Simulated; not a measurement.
# ThTeO: doping and the phonons, part 2 of 3

Wanted: phonon shifts of ThTeO against carrier density.

DFT PBEsol, scalar-relativistic, plane waves, PAW.

So far: Starting point; The cell as tabulated.

### 3. Ground state, charge -0.24 e/cell

A single point: the atoms stay put, and the electrons are solved self-consistently.

File input.yaml:

```yaml
crystal:
  lattice:
    - [4.128, 0.0, 0.0]
    - [0.0, 4.128, 0.0]
    - [0.0, 0.0, 7.558]
  atoms:
    - { symbol: Th, position: [0.5, 0.0, 0.1674513186] }
    - { symbol: Th, position: [0.0, 0.5, 0.8325486814] }
    - { symbol: Te, position: [0.5, 0.0, 0.6349313001] }
    - { symbol: Te, position: [0.0, 0.5, 0.3650686999] }
    - { symbol: O, position: [0.0, 0.0, 0.0] }
    - { symbol: O, position: [0.5, 0.5, 0.0] }
total_charge: -0.24
kpoints:
  mp_grid: { grid: [8, 8, 4] }
hamiltonian:
  xc: pbesol
scf:
  occupations: { method: fermi_dirac, width: 0.026 }
  n_extra_bands: 12
output:
  forces: true
  stress: true
  eigenvalues: true
  populations: true
```

Started as:

```
$ dft run input.yaml --threads 4 --pin off --max-ram 9216MiB --backend cpu --events-out ev --progress --plain --runs-dir out
```

Numbers of over 12 decimals in the logs are rounded to 6 here.

Log:

```text
[...]
Crystal: 6 atoms, lattice volume = 128.791 Å³
Basis set: ecut = 420 eV, 2489 PW (Γ), exchange–correlation on 60×60×108 points (8 copies of the dense FFT grid, shifted against one another)
Bands: 47, of which v1, the nominal top of the filled ones, is band 34 counted from 1 (33 counted from 0)
Symmetry: 16 space group operations
[...]
k-points: 45 of 256
[...]
SCF iter   1: F=—  HF=-41044.522794 eV  |F-HF|=—  |Δ(HF+E_count)|=         —  Δρ=1.88e-2  dr2=4.70e-1  ethr=1.77e-3  ⟨swp⟩=7.3  Hψ=8900  notcnv=0
[...]
SCF iter   9: F=-41044.404861 eV  HF=-41044.404861 eV  |F-HF|=2.82e-9  |Δ(HF+E_count)|=   3.05e-8  Δρ=1.32e-6  dr2=4.42e-9  ethr=1.47e-10  ⟨swp⟩=11.7  Hψ=9498  notcnv=0
SCF 1 converged in 9 iterations: F = -41044.404861 eV  dr2 = 4.42e-9
[...]
SCF converged after 9 iterations
Free energy (F): -41044.404861 eV
[...]
Internal energy: -41044.403011 eV  (E = F + TS)
E sigma→0 (E₀):  -41044.403936 eV
Entropy (-TS):   -0.001850 eV (-0.308 meV/atom)
Fermi energy:    14.740538 eV
[...]
--- Forces (eV/Å), atoms counted from 1 ---
  atom   1  Th     0.00000000     0.00000000     0.24434796
  atom   2  Th     0.00000000     0.00000000    -0.24434796
  atom   3  Te     0.00000000     0.00000000     0.08785744
  atom   4  Te     0.00000000     0.00000000    -0.08785744
  atom   5  O      0.00000000     0.00000000     0.00000000
  atom   6  O      0.00000000     0.00000000     0.00000000
  max |Σ_I F_I| component: 1.39e-17 eV/Å
--- Stress (GPa, compression-positive) ---
       -3.615377       0.000000       0.000000
        0.000000      -3.615377       0.000000
        0.000000       0.000000      -2.320035
  P = ⅓ Tr σ = -3.1836 GPa (-31.836 kbar)
--- Band table (eV; the first three rows and the last of 45) ---
  k-point 0: bands = [... 30 lower, 11.5910, 13.1245, 13.7974, 13.7974, 13.9560, 14.9793, 15.1189, 15.2485, ... 9 higher]
  k-point 1: bands = [... 30 lower, 11.7096, 12.6762, 13.5948, 13.5948, 14.0899, 14.8378, 15.2488, 15.3159, ... 9 higher]
  k-point 2: bands = [... 30 lower, 11.8477, 12.0464, 13.3838, 13.3838, 14.3322, 14.5865, 15.2490, 15.6470, ... 9 higher]
  k-point 44: bands = [... 30 lower, 11.5569, 11.5569, 11.7806, 11.7806, 15.5840, 15.5840, 15.7729, 15.7729, ... 9 higher]
--- Löwdin populations: 6 sites ---
  site symbol       q [e]
     0     Th     11.4621
     1     Th     11.4621
     2     Te     16.0903
     3     Te     16.0903
     4      O      6.4781
     5      O      6.4781
  spilling = 0.002621 (of n_electrons = 68.240000)
```

Wall time 5.3 s (4 threads of Arm Neoverse V2, shared host); peak memory 0.68 GiB.

The column dr2 measures how far the density is from self-consistency, as an energy; F and HF (Harris–Foulkes) agree once it is small.

This step gave:

- free energy: -41044.4049 eV
- energy at zero smearing: -41044.4039 eV
- smearing term TS: 0.001850 eV
- energy per atom: -6840.7340 eV

Force by atom:

```csv
atom,x (eV/Å),y (eV/Å),z (eV/Å),size
Th1,0.000,0.000,0.244,0.244
Th2,0.000,0.000,-0.244,0.244
Te3,0.000,0.000,0.088,0.088
Te4,0.000,0.000,-0.088,0.088
O5,0.000,0.000,0.000,0.000
O6,0.000,0.000,0.000,0.000
```

Forces of up to 0.24 eV/Å remain, so this geometry is not at rest at this level.

### 4. Phonons, charge -0.24 e/cell

The force constants come from the linear response of the density to a displacement.

Edit input.yaml of step 3 so:

```diff
@@ -21,5 +21,4 @@
 output:
-  forces: true
-  stress: true
   eigenvalues: true
-  populations: true
+phonons:
+  method: dfpt
```

Log:

```text
[...]
zone centre: on kpoints.mp_grid the ground state, and the responses unless they are solved on pairs of k-points, stand on 75 of the mesh's 256 k-points, reduced under 4 symmetry operations, with k and −k counted as one. Each operation leaves every solved displacement unchanged or reverses it
[...]
Crystal: 6 atoms, lattice volume = 128.791 Å³
Basis set: ecut = 420 eV, 2489 PW (Γ), exchange–correlation on 60×60×108 points (8 copies of the dense FFT grid, shifted against one another)
Bands: 47, of which v1, the nominal top of the filled ones, is band 34 counted from 1 (33 counted from 0)
Symmetry: 16 space group operations
k-points: 75 of 256 (irreducible under 4 space group operations, time reversal used)
[...]
SCF iter   1: F=—  HF=-41044.522777 eV  |F-HF|=—  |Δ(HF+E_count)|=         —  Δρ=1.88e-2  dr2=4.70e-1  ethr=1.77e-3  ⟨swp⟩=7.4  Hψ=14920  notcnv=0
[...]
SCF iter  12: F=-41044.404861 eV  HF=-41044.404861 eV  |F-HF|=7.28e-12  |Δ(HF+E_count)|=    0.00e0  Δρ=5.08e-8  dr2=2.97e-12  ethr=1.00e-12  ⟨swp⟩=13.7  Hψ=18859  notcnv=0
SCF 1 converged in 12 iterations: F = -41044.404861 eV  dr2 = 2.97e-12
[...]
DFPT response loops at Γ: preconditioner auto → Kerker (q_TF=auto, 2.454 Å⁻¹) (partly filled bands, converged f_vac=0.000); β = 1.00, the filter's whole step (`scf.mixing.beta` (0.50) is not read by the response loops under this deck's `scf.mixing.preconditioner`; to damp them name `kerker` or `kerker_dos`, under which they read `scf.mixing.beta`, and type it under 1.00, their step now; both keys bind the ground state too); Broyden in place of MSR1
SCF converged after 12 iterations
Free energy (F): -41044.404861 eV
[...]
Internal energy: -41044.403011 eV  (E = F + TS)
E sigma→0 (E₀):  -41044.403936 eV
Entropy (-TS):   -0.001850 eV (-0.308 meV/atom)
Fermi energy:    14.740542 eV
[...]
--- Band table (eV; the first three rows and the last of 75) ---
  k-point 0: bands = [... 30 lower, 11.5910, 13.1245, 13.7974, 13.7974, 13.9561, 14.9793, 15.1189, 15.2485, ... 9 higher]
  k-point 1: bands = [... 30 lower, 11.7096, 12.6763, 13.5948, 13.5948, 14.0899, 14.8378, 15.2488, 15.3159, ... 9 higher]
  k-point 2: bands = [... 30 lower, 11.8477, 12.0464, 13.3838, 13.3838, 14.3322, 14.5865, 15.2490, 15.6471, ... 9 higher]
  k-point 74: bands = [... 30 lower, 11.5569, 11.5569, 11.7806, 11.7806, 15.5840, 15.5840, 15.7729, 15.7729, ... 9 higher]
--- Phonons (Γ-DFPT): 6 representative perturbations + reference, on 75 of 256 k-points (Σ response iterations 21) ---
  k mesh reduced under 4 symmetry operations, with k and −k counted as one. Each operation leaves every solved displacement unchanged or reverses it
  ASR residual: 5.674e-5 → 0.000e0 eV/Å²; symmetrization residual: 3.467e-6 eV/Å²
  ASR residual per site (eV/Å²): 1.89e-5 1.89e-5 2.16e-5 2.16e-5 5.67e-5 5.67e-5
  Γ frequencies (cm⁻¹): 0.00 0.00 0.00 82.26 82.26 96.63 106.72 110.20 110.20 134.58 134.58 154.92 249.29 249.29 302.87 355.13 372.53 372.53
  non-analytic LO–TO correction: not included (Born effective charges unavailable; polar crystals: no LO–TO splitting at Γ)
```

Run time: 82 s. Hardware: 4 threads; peak memory 1.9 GiB.

Numbers from this step:

```
point group : 4/mmm
```

### 5. Ground state, charge -0.06 e/cell

Edit input.yaml of step 4 so:

```diff
@@ -12,3 +12,3 @@
     - { symbol: O, position: [0.5, 0.5, 0.0] }
-total_charge: -0.24
+total_charge: -0.06
 kpoints:
@@ -21,4 +21,5 @@
 output:
+  forces: true
+  stress: true
   eigenvalues: true
-phonons:
-  method: dfpt
+  populations: true
```

Log:

```text
[...]
Crystal: 6 atoms, lattice volume = 128.791 Å³
Basis set: ecut = 420 eV, 2489 PW (Γ), exchange–correlation on 60×60×108 points (8 copies of the dense FFT grid, shifted against one another)
Bands: 47, of which v1, the nominal top of the filled ones, is band 34 counted from 1 (33 counted from 0)
Symmetry: 16 space group operations
[...]
k-points: 45 of 256
[...]
k-point 2: bands = [... 30 lower, 11.8687, 12.0799, 13.3878, 13.3878, 14.3070, 14.5619, 15.2345, 15.6329, ... 9 higher]
  k-point 44: bands = [... 30 lower, 11.5847, 11.5847, 11.7904, 11.7904, 15.5380, 15.5380, 15.7380, 15.7380, ... 9 higher]
--- Löwdin populations: 6 sites ---
  site symbol       q [e]
     0     Th     11.4036
     1     Th     11.4036
     2     Te     16.0725
     3     Te     16.0725
     4      O      6.4709
     5      O      6.4709
  spilling = 0.002437 (of n_electrons = 68.060000)
[key lines of the parts left out:]
SCF converged after 7 iterations
Free energy (F): -41047.027484 eV
Fermi energy:    14.352309 eV
P = ⅓ Tr σ = -2.3827 GPa (-23.827 kbar)
```

The job ended after 4.7 s (4 threads; peak memory 0.68 GiB; 17 s of CPU time).

### 6. Phonons, charge -0.06 e/cell

Edit input.yaml of step 5 so:

```diff
@@ -21,5 +21,4 @@
 output:
-  forces: true
-  stress: true
   eigenvalues: true
-  populations: true
+phonons:
+  method: dfpt
```

Log:

```text
[...]
Crystal: 6 atoms, lattice volume = 128.791 Å³
Basis set: ecut = 420 eV, 2489 PW (Γ), exchange–correlation on 60×60×108 points (8 copies of the dense FFT grid, shifted against one another)
Bands: 47, of which v1, the nominal top of the filled ones, is band 34 counted from 1 (33 counted from 0)
Symmetry: 16 space group operations
k-points: 75 of 256 (irreducible under 4 space group operations, time reversal used)
[...]
k-point 2: bands = [... 30 lower, 11.8687, 12.0799, 13.3878, 13.3878, 14.3070, 14.5619, 15.2345, 15.6329, ... 9 higher]
  k-point 74: bands = [... 30 lower, 11.5847, 11.5847, 11.7904, 11.7904, 15.5380, 15.5380, 15.7380, 15.7380, ... 9 higher]
[...]
ASR residual: 2.834e-5 → 0.000e0 eV/Å²; symmetrization residual: 1.456e-5 eV/Å²
  ASR residual per site (eV/Å²): 1.46e-5 1.46e-5 2.83e-5 2.83e-5 4.27e-6 4.27e-6
[...]
[key lines of the parts left out:]
SCF converged after 10 iterations
Free energy (F): -41047.027484 eV
Fermi energy:    14.352296 eV
```

Run time: 80 s. Hardware: 4 threads; peak memory 1.9 GiB.

### 7. Ground state, charge 0 e/cell

Edit input.yaml of step 6 so:

```diff
@@ -12,3 +12,2 @@
     - { symbol: O, position: [0.5, 0.5, 0.0] }
-total_charge: -0.06
 kpoints:
@@ -21,4 +20,5 @@
 output:
+  forces: true
+  stress: true
   eigenvalues: true
-phonons:
-  method: dfpt
+  populations: true
```

Log:

```text
[...]
Crystal: 6 atoms, lattice volume = 128.791 Å³
Basis set: ecut = 420 eV, 2489 PW (Γ), exchange–correlation on 60×60×108 points (8 copies of the dense FFT grid, shifted against one another)
Bands: 46, of which v1, the nominal top of the filled ones, is band 34 counted from 1 (33 counted from 0)
Symmetry: 16 space group operations
[...]
k-points: 45 of 256
[...]
k-point 2: bands = [... 30 lower, 11.8753, 12.0913, 13.3890, 13.3890, 14.3000, 14.5557, 15.2346, 15.6303, ... 8 higher]
  k-point 44: bands = [... 30 lower, 11.5945, 11.5945, 11.7932, 11.7932, 15.5281, 15.5281, 15.7317, 15.7317, ... 8 higher]
--- Löwdin populations: 6 sites ---
  site symbol       q [e]
     0     Th     11.3833
     1     Th     11.3833
     2     Te     16.0677
     3     Te     16.0677
     4      O      6.4685
     5      O      6.4685
  spilling = 0.002369 (of n_electrons = 68.000000)
[key lines of the parts left out:]
SCF converged after 7 iterations
Free energy (F): -41047.878894 eV
Fermi energy:    13.882766 eV
P = ⅓ Tr σ = -2.0653 GPa (-20.653 kbar)
```

It took 4.5 s on 4 threads; peak memory 0.67 GiB; 17 s of CPU time.

### 8. Phonons, charge 0 e/cell

Edit input.yaml of step 7 so:

```diff
@@ -20,5 +20,4 @@
 output:
-  forces: true
-  stress: true
   eigenvalues: true
-  populations: true
+phonons:
+  method: dfpt
```

Log:

```text
[...]
Crystal: 6 atoms, lattice volume = 128.791 Å³
Basis set: ecut = 420 eV, 2489 PW (Γ), exchange–correlation on 60×60×108 points (8 copies of the dense FFT grid, shifted against one another)
Bands: 46, of which v1, the nominal top of the filled ones, is band 34 counted from 1 (33 counted from 0)
Symmetry: 16 space group operations
k-points: 75 of 256 (irreducible under 4 space group operations, time reversal used)
[...]
k-point 2: bands = [... 30 lower, 11.8754, 12.0913, 13.3890, 13.3890, 14.3000, 14.5557, 15.2345, 15.6303, ... 8 higher]
  k-point 74: bands = [... 30 lower, 11.5945, 11.5945, 11.7932, 11.7932, 15.5281, 15.5281, 15.7317, 15.7317, ... 8 higher]
[...]
ASR residual: 3.264e-5 → 0.000e0 eV/Å²; symmetrization residual: 4.486e-6 eV/Å²
  ASR residual per site (eV/Å²): 3.26e-5 3.26e-5 2.86e-5 2.86e-5 2.90e-6 2.90e-6
[...]
[key lines of the parts left out:]
SCF converged after 10 iterations
Free energy (F): -41047.878894 eV
Fermi energy:    13.882770 eV
```

Wall time 80 s (4 threads); peak memory 1.9 GiB; 5.1 min of CPU time.

### 9. Ground state, charge 0.06 e/cell

Edit input.yaml of step 8 so:

```diff
@@ -12,2 +12,3 @@
     - { symbol: O, position: [0.5, 0.5, 0.0] }
+total_charge: 0.06
 kpoints:
@@ -20,4 +21,5 @@
 output:
+  forces: true
+  stress: true
   eigenvalues: true
-phonons:
-  method: dfpt
+  populations: true
```

Log:

```text
[...]
Crystal: 6 atoms, lattice volume = 128.791 Å³
Basis set: ecut = 420 eV, 2489 PW (Γ), exchange–correlation on 60×60×108 points (8 copies of the dense FFT grid, shifted against one another)
Bands: 46, of which v1, the nominal top of the filled ones, is band 34 counted from 1 (33 counted from 0)
Symmetry: 16 space group operations
[...]
k-points: 45 of 256
[...]
k-point 2: bands = [... 30 lower, 11.8694, 12.0932, 13.3804, 13.3804, 14.3031, 14.5581, 15.2472, 15.6360, ... 8 higher]
  k-point 44: bands = [... 30 lower, 11.5974, 11.5974, 11.7870, 11.7870, 15.5349, 15.5349, 15.7398, 15.7398, ... 8 higher]
--- Löwdin populations: 6 sites ---
  site symbol       q [e]
     0     Th     11.3719
     1     Th     11.3719
     2     Te     16.0525
     3     Te     16.0525
     4      O      6.4659
     5      O      6.4659
  spilling = 0.002348 (of n_electrons = 67.940000)
[key lines of the parts left out:]
SCF converged after 7 iterations
Free energy (F): -41048.698103 eV
Fermi energy:    13.543780 eV
P = ⅓ Tr σ = -1.9166 GPa (-19.166 kbar)
```

The job ended after 4.7 s (4 threads; peak memory 0.67 GiB; 17 s of CPU time).

(Part 2 of 3 ends here.)

[Launcher and loader lines and one remark on files are left out of these logs.]

[Logs are printed without paths, hosts, clocks, repeated set-up lines and the standing remarks that a program may print on its own settings, such as how far it seeks lower states.]

[Hosts, paths, dates, database ids (printed as entryN), source tags and the programs' standing remarks are cut or masked in the printed files.]
